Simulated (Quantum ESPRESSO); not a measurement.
**LiVS2: which magnetic order is lowest**

Wanted: the moments of LiVS2 and the energy of each order that was tried.

Method: PBEsol; plane waves with GBRV 1.5 PBEsol potentials, no spin-orbit coupling, in Quantum ESPRESSO 7.5.

Report form: the programs' logs are mostly left out.

## (1) The structure

The structure is trigonal, space group P-3m1 (No. 164). Conventional cell: a = 3.380 Å, b = 3.380 Å, c = 6.138 Å, α = 90.00°, β = 90.00°, γ = 120.00°. Nearest to Li lie 6 S at 2.54 Å. Nearest to V lie 6 S at 2.43 Å. S has 3 V at 2.43 Å and 3 Li at 2.54 Å nearest. Farther neighbours and most contacts between anions are not listed.

As a file:

```cif
data_structure
_symmetry_space_group_name_H-M 'P 1'
_symmetry_Int_Tables_number 1
_cell_length_a 3.3803
_cell_length_b 3.3803
_cell_length_c 6.1381
_cell_angle_alpha 90.000
_cell_angle_beta 90.000
_cell_angle_gamma 120.000
_cell_volume 60.74
loop_
_atom_site_label
_atom_site_type_symbol
_atom_site_fract_x
_atom_site_fract_y
_atom_site_fract_z
_atom_site_occupancy
Li1 Li 0.00000 0.00000 0.50000 1
V2 V 0.00000 0.00000 0.00000 1
S3 S 0.33333 0.66667 0.23500 1
S4 S 0.66667 0.33333 0.76500 1
```

The cell comes from the Crystallography Open Database.

## (2) Run 1, typed as ferro +

The signs are those of the starting moments on the seeded atoms, the atoms that are given a moment.

ASE passes magmoms on as starting_magnetization. pw.x reads values of 1 or more as Bohr magnetons; where all are smaller, it reads them as fractions of the valence charge.

The input, pw.py:

```python
from ase import Atoms
from ase.calculators.espresso import Espresso, EspressoProfile

atoms = Atoms(['Li', 'V', 'S', 'S'],
    cell=[[3.3803, 0.0, 0.0],
         [-1.69015, 2.92742567, 0.0],
         [0.0, 0.0, 6.1381]],
    scaled_positions=[[0.0, 0.0, 0.5],
         [0.0, 0.0, 0.0],
         [0.33333333, 0.66666667, 0.235],
         [0.66666667, 0.33333333, 0.765]],
    pbc=True,
    magmoms=[0.0, 2.0, 0.0, 0.0])
input_data = {
    'control': {'calculation': 'scf', 'prefix': 'pwscf', 'outdir': './tmp', 'disk_io': 'nowf'},
    'system': {'ecutwfc': 40.0, 'ecutrho': 280.0, 'nbnd': 23, 'occupations': 'smearing', 'smearing': 'fd', 'degauss': 0.00367493, 'nspin': 2},
    'electrons': {'conv_thr': 8e-09, 'electron_maxstep': 150, 'mixing_beta': 0.3},
}
atoms.calc = Espresso(
    profile=EspressoProfile(command='mpirun -n 2 pw.x -nk 2', pseudo_dir='pseudo'),
    pseudopotentials={'Li': 'li_pbesol_v1.4.uspp.F.UPF', 'V': 'v_pbesol_v1.4.uspp.F.UPF', 'S': 's_pbesol_v1.4.uspp.F.UPF'},
    input_data=input_data,
    kpts=(8, 8, 4),
    koffset=(0, 0, 0))
atoms.get_potential_energy()
energy = atoms.calc.results['free_energy']
print(f'free energy: {energy:.6f} eV')
print('site moments (muB):', atoms.get_magnetic_moments().round(3))
```

The input, espresso.pwi:

```
&CONTROL
   calculation      = 'scf'
   outdir           = './tmp'
   prefix           = 'pwscf'
   disk_io          = 'nowf'
   pseudo_dir       = 'pseudo'
/
&SYSTEM
   nbnd             = 23
   ecutwfc          = 40.0
   ecutrho          = 280.0
   occupations      = 'smearing'
   degauss          = 0.00367493
   smearing         = 'fd'
   nspin            = 2
   starting_magnetization(1) = 0.0
   starting_magnetization(2) = 2.0
   starting_magnetization(3) = 0.0
   ntyp             = 3
   nat              = 4
   ibrav            = 0
/
&ELECTRONS
   electron_maxstep = 150
   conv_thr         = 8e-09
   mixing_beta      = 0.3
/
&IONS
/
&CELL
/
&FCP
/
&RISM
/
ATOMIC_SPECIES
Li  6.94 li_pbesol_v1.4.uspp.F.UPF
V  50.9415 v_pbesol_v1.4.uspp.F.UPF
S  32.06 s_pbesol_v1.4.uspp.F.UPF

K_POINTS automatic
8 8 4  0 0 0

CELL_PARAMETERS angstrom
3.38030000000000 0.00000000000000 0.00000000000000
-1.69015000000000 2.92742567000000 0.00000000000000
0.00000000000000 0.00000000000000 6.13810000000000

ATOMIC_POSITIONS angstrom
Li  0.0000000000 0.0000000000 3.0690500000  
V  0.0000000000 0.0000000000 0.0000000000  
S  -0.0000000169 1.9516171231 1.4424535000  
S  1.6901500169 0.9758085469 4.6956465000
```

Run with:

```
> OMP_NUM_THREADS=1 python3 pw.py > pw.log
```

Run time: 33 s. Hardware: 2 MPI ranks of Arm Neoverse V2, shared host; peak memory 0.38 GiB; 65 s of CPU time.

Spin moment in the atom's sphere by atom:

| atom | spin moment in the atom's sphere (μB) |
| --- | --- |
| Li1 | 0.01 |
| V2 | 1.29 |
| S3 | -0.01 |
| S4 | -0.01 |

This step gave:

```yaml
smearing_term_ts: 0.03556 eV
magnetization: 1.562 μB
absolute_magnetization: 1.65 μB
final_state: ferromagnetic
```

## (3) Run 2 (antiferro q=(0,1/2,0) +−)

The cell is doubled to 8 atoms to hold this order. The wavevector q is in fractions of the reciprocal vectors of the crystal's primitive cell, as the cells of these inputs are built from it; moments change sign between cells as cos(2π q·R).

The input, pw.py:

```python
from ase import Atoms
from ase.calculators.espresso import Espresso, EspressoProfile

atoms = Atoms(['Li', 'Li', 'V', 'V', 'S', 'S', 'S', 'S'],
    cell=[[3.3803, 0.0, 0.0],
         [-3.3803, 5.85485134, 0.0],
         [0.0, 0.0, 6.1381]],
    scaled_positions=[[0.0, 0.0, 0.5],
         [0.0, 0.5, 0.5],
         [0.0, 0.0, 0.0],
         [0.0, 0.5, 0.0],
         [0.33333333, 0.33333333, 0.235],
         [0.33333333, 0.83333333, 0.235],
         [0.66666667, 0.16666667, 0.765],
         [0.66666667, 0.66666667, 0.765]],
    pbc=True,
    magmoms=[0.0, 0.0, 2.0, -2.0, 0.0, 0.0, 0.0, 0.0])
input_data = {
    'control': {'calculation': 'scf', 'prefix': 'pwscf', 'outdir': './tmp', 'disk_io': 'nowf'},
    'system': {'ecutwfc': 40.0, 'ecutrho': 280.0, 'nbnd': 39, 'occupations': 'smearing', 'smearing': 'fd', 'degauss': 0.00367493, 'nspin': 2},
    'electrons': {'conv_thr': 1.6e-08, 'electron_maxstep': 150, 'mixing_beta': 0.3},
}
atoms.calc = Espresso(
    profile=EspressoProfile(command='mpirun -n 2 pw.x -nk 2', pseudo_dir='pseudo'),
    pseudopotentials={'Li': 'li_pbesol_v1.4.uspp.F.UPF', 'V': 'v_pbesol_v1.4.uspp.F.UPF', 'S': 's_pbesol_v1.4.uspp.F.UPF'},
    input_data=input_data,
    kpts=(8, 4, 4),
    koffset=(0, 0, 0))
atoms.get_potential_energy()
energy = atoms.calc.results['free_energy']
print(f'free energy: {energy:.6f} eV')
print('site moments (muB):', atoms.get_magnetic_moments().round(3))
```

The input, espresso.pwi:

```
&CONTROL
   calculation      = 'scf'
   outdir           = './tmp'
   prefix           = 'pwscf'
   disk_io          = 'nowf'
   pseudo_dir       = 'pseudo'
/
&SYSTEM
   nbnd             = 39
   ecutwfc          = 40.0
   ecutrho          = 280.0
   occupations      = 'smearing'
   degauss          = 0.00367493
   smearing         = 'fd'
   nspin            = 2
   starting_magnetization(1) = 0.0
   starting_magnetization(2) = 2.0
   starting_magnetization(3) = -2.0
   starting_magnetization(4) = 0.0
   ntyp             = 4
   nat              = 8
   ibrav            = 0
/
&ELECTRONS
   electron_maxstep = 150
   conv_thr         = 1.6e-08
   mixing_beta      = 0.3
/
&IONS
/
&CELL
/
&FCP
/
&RISM
/
ATOMIC_SPECIES
Li  6.94 li_pbesol_v1.4.uspp.F.UPF
V  50.9415 v_pbesol_v1.4.uspp.F.UPF
V1 50.9415 v_pbesol_v1.4.uspp.F.UPF
S  32.06 s_pbesol_v1.4.uspp.F.UPF

K_POINTS automatic
8 4 4  0 0 0

CELL_PARAMETERS angstrom
3.38030000000000 0.00000000000000 0.00000000000000
-3.38030000000000 5.85485134000000 0.00000000000000
0.00000000000000 0.00000000000000 6.13810000000000

ATOMIC_POSITIONS angstrom
Li  0.0000000000 0.0000000000 3.0690500000  
Li  -1.6901500000 2.9274256700 3.0690500000  
V  0.0000000000 0.0000000000 0.0000000000  
V1 -1.6901500000 2.9274256700 0.0000000000  
S  -0.0000000000 1.9516170938 1.4424535000  
S  -1.6901500000 4.8790427638 1.4424535000  
S  1.6901500000 0.9758085762 4.6956465000  
S  0.0000000000 3.9032342462 4.6956465000
```

Run with:

```
> OMP_NUM_THREADS=1 python3 pw.py > pw.log
```

Run time: 2.7 min. Hardware: 2 MPI ranks; peak memory 0.71 GiB.

Spin moment in the atom's sphere by atom:

| atom | spin moment in the atom's sphere (μB) |
| --- | --- |
| Li1 | 0.00 |
| Li2 | 0.00 |
| V3 | 1.31 |
| V4 | -1.31 |
| S5 | 0.00 |
| S6 | 0.00 |
| S7 | 0.00 |
| S8 | 0.00 |

This step gave:

| Property | Result |
| --- | --- |
| smearing term TS | 0.04525 eV |
| magnetization | 0 μB |
| absolute magnetization | 3.345 μB |
| final state | antiferromagnetic |

## (4) Run 3, typed as antiferro q=(0,0,1/2) +−

The cell is doubled to 8 atoms to hold this order.

Changes to pw.py since step 3:

```diff
@@ -5,12 +5,12 @@
     cell=[[3.3803, 0.0, 0.0],
-         [-3.3803, 5.85485134, 0.0],
-         [0.0, 0.0, 6.1381]],
-    scaled_positions=[[0.0, 0.0, 0.5],
-         [0.0, 0.5, 0.5],
+         [-1.69015, 2.92742567, 0.0],
+         [0.0, 0.0, 12.2762]],
+    scaled_positions=[[0.0, 0.0, 0.25],
+         [0.0, 0.0, 0.75],
          [0.0, 0.0, 0.0],
-         [0.0, 0.5, 0.0],
-         [0.33333333, 0.33333333, 0.235],
-         [0.33333333, 0.83333333, 0.235],
-         [0.66666667, 0.16666667, 0.765],
-         [0.66666667, 0.66666667, 0.765]],
+         [0.0, 0.0, 0.5],
+         [0.33333333, 0.66666667, 0.1175],
+         [0.33333333, 0.66666667, 0.6175],
+         [0.66666667, 0.33333333, 0.3825],
+         [0.66666667, 0.33333333, 0.8825]],
     pbc=True,
@@ -26,3 +26,3 @@
     input_data=input_data,
-    kpts=(8, 4, 4),
+    kpts=(8, 8, 2),
     koffset=(0, 0, 0))
```

Run with:

```
> OMP_NUM_THREADS=1 python3 pw.py > pw.log
```

The job ended after 1.9 min (2 MPI ranks; peak memory 0.6 GiB; 3.8 min of CPU time).

Spin moment in the atom's sphere by atom:

| atom | spin moment in the atom's sphere (μB) |
| --- | --- |
| Li1 | 0.00 |
| Li2 | 0.00 |
| V3 | 1.28 |
| V4 | -1.28 |
| S5 | 0.00 |
| S6 | 0.00 |
| S7 | 0.00 |
| S8 | 0.00 |

This step gave:

- smearing term TS: 0.06836 eV
- magnetization: 0 μB
- absolute magnetization: 3.25 μB
- final state: antiferromagnetic

## (5) Run 4 (antiferro q=(0,1/2,1/2) +−)

The cell is doubled to 8 atoms to hold this order.

Changes to pw.py since step 4:

```diff
@@ -5,12 +5,12 @@
     cell=[[3.3803, 0.0, 0.0],
-         [-1.69015, 2.92742567, 0.0],
-         [0.0, 0.0, 12.2762]],
-    scaled_positions=[[0.0, 0.0, 0.25],
-         [0.0, 0.0, 0.75],
+         [-3.3803, 5.85485134, 0.0],
+         [-1.69015, 2.92742567, 6.1381]],
+    scaled_positions=[[0.0, 0.75, 0.5],
+         [0.0, 0.25, 0.5],
          [0.0, 0.0, 0.0],
-         [0.0, 0.0, 0.5],
-         [0.33333333, 0.66666667, 0.1175],
-         [0.33333333, 0.66666667, 0.6175],
-         [0.66666667, 0.33333333, 0.3825],
-         [0.66666667, 0.33333333, 0.8825]],
+         [0.0, 0.5, 0.0],
+         [0.33333333, 0.21583333, 0.235],
+         [0.33333333, 0.71583333, 0.235],
+         [0.66666667, 0.78416667, 0.765],
+         [0.66666667, 0.28416667, 0.765]],
     pbc=True,
@@ -26,3 +26,3 @@
     input_data=input_data,
-    kpts=(8, 8, 2),
+    kpts=(8, 4, 4),
     koffset=(0, 0, 0))
```

Run with:

```
> OMP_NUM_THREADS=1 python3 pw.py > pw.log
```

Wall time 3.9 min (2 MPI ranks); peak memory 0.76 GiB; 7.8 min of CPU time.

Numbers from this step:

```
smearing term TS       : 0.04703 eV
magnetization          : 0 μB
absolute magnetization : 3.306 μB
final state            : antiferromagnetic
largest moment         : 1.299 μB
```

## (6) Start 5: no spin polarisation

The input, pw.py:

```python
from ase import Atoms
from ase.calculators.espresso import Espresso, EspressoProfile

atoms = Atoms(['Li', 'V', 'S', 'S'],
    cell=[[3.3803, 0.0, 0.0],
         [-1.69015, 2.92742567, 0.0],
         [0.0, 0.0, 6.1381]],
    scaled_positions=[[0.0, 0.0, 0.5],
         [0.0, 0.0, 0.0],
         [0.33333333, 0.66666667, 0.235],
         [0.66666667, 0.33333333, 0.765]],
    pbc=True)
input_data = {
    'control': {'calculation': 'scf', 'prefix': 'pwscf', 'outdir': './tmp', 'disk_io': 'nowf'},
    'system': {'ecutwfc': 40.0, 'ecutrho': 280.0, 'nbnd': 22, 'occupations': 'smearing', 'smearing': 'fd', 'degauss': 0.00367493},
    'electrons': {'conv_thr': 8e-09, 'electron_maxstep': 150, 'mixing_beta': 0.3},
}
atoms.calc = Espresso(
    profile=EspressoProfile(command='mpirun -n 2 pw.x -nk 2', pseudo_dir='pseudo'),
    pseudopotentials={'Li': 'li_pbesol_v1.4.uspp.F.UPF', 'V': 'v_pbesol_v1.4.uspp.F.UPF', 'S': 's_pbesol_v1.4.uspp.F.UPF'},
    input_data=input_data,
    kpts=(8, 8, 4),
    koffset=(0, 0, 0))
atoms.get_potential_energy()
energy = atoms.calc.results['free_energy']
print(f'free energy: {energy:.6f} eV')
```

Run with:

```
> OMP_NUM_THREADS=1 python3 pw.py > pw.log
```

Run time: 14 s. Hardware: 2 MPI ranks; peak memory 0.34 GiB.

This step gave:

```yaml
smearing_term_ts: 0.02199 eV
final_state: non-magnetic (no spin polarisation)
```

## (7) Ranking

An order is kept where moments of 0.15 μB or more survive with the typed signs; meshes match where a doubled cell samples the same k points as the first cell.

Orders:

| start | final state | typed order kept | energy over the lowest (meV a seeded atom) | largest site moment (μB) | net moment (μB a cell of the first run) | mesh matched | CPU time (s) |
| --- | --- | --- | --- | --- | --- | --- | --- |
| ferro + | ferromagnetic | yes | 111.7 | 1.293 | 1.562 | yes | 65.24 |
| antiferro q=(0,1/2,0) +- | antiferromagnetic | yes | 0 | 1.313 | 0 | yes | 324.5 |
| antiferro q=(0,0,1/2) +- | antiferromagnetic | yes | 113.4 | 1.28 | 0 | yes | 228.5 |
| antiferro q=(0,1/2,1/2) +- | antiferromagnetic | yes | 3.629 | 1.299 | 0 | no | 469 |
| no spin polarisation | non-magnetic | - | 98.39 | 0 | 0 | yes | 28.03 |

## (8) What came out

| Item | Value |
| --- | --- |
| lowest state found | antiferromagnetic (from antiferro q=(0,1/2,0) +-) |
| largest site moment | 1.31 μB |
| next state with moments | antiferromagnetic, 3.63 meV a seeded atom higher |
| state without moments | 98.4 meV a seeded atom higher |

What this shows: The k meshes of the cells are not all equivalent, which blurs small differences. Only these 5 starts were compared; other wavevectors, canted and longer-period orders were not. No Hubbard term acts here. In such compounds local and semilocal functionals without one often delocalise the d electrons, and can shrink or lose moments and miss the size, sign and order of the couplings.

[Logs and program files are shortened in this print: banners, set-up blocks, solver, clock and traceback lines can be left out without a mark of their own.]

[Logs are printed without paths, hosts, clocks, repeated set-up lines and the standing remarks that a program may print on its own settings, such as how far it seeks lower states.]

[Hosts, paths, dates, database ids (printed as entryN), source tags and the programs' standing remarks are cut or masked in the printed files.]

[Where a cell is said to come from a database of computed structures, the database is the Materials Project.]
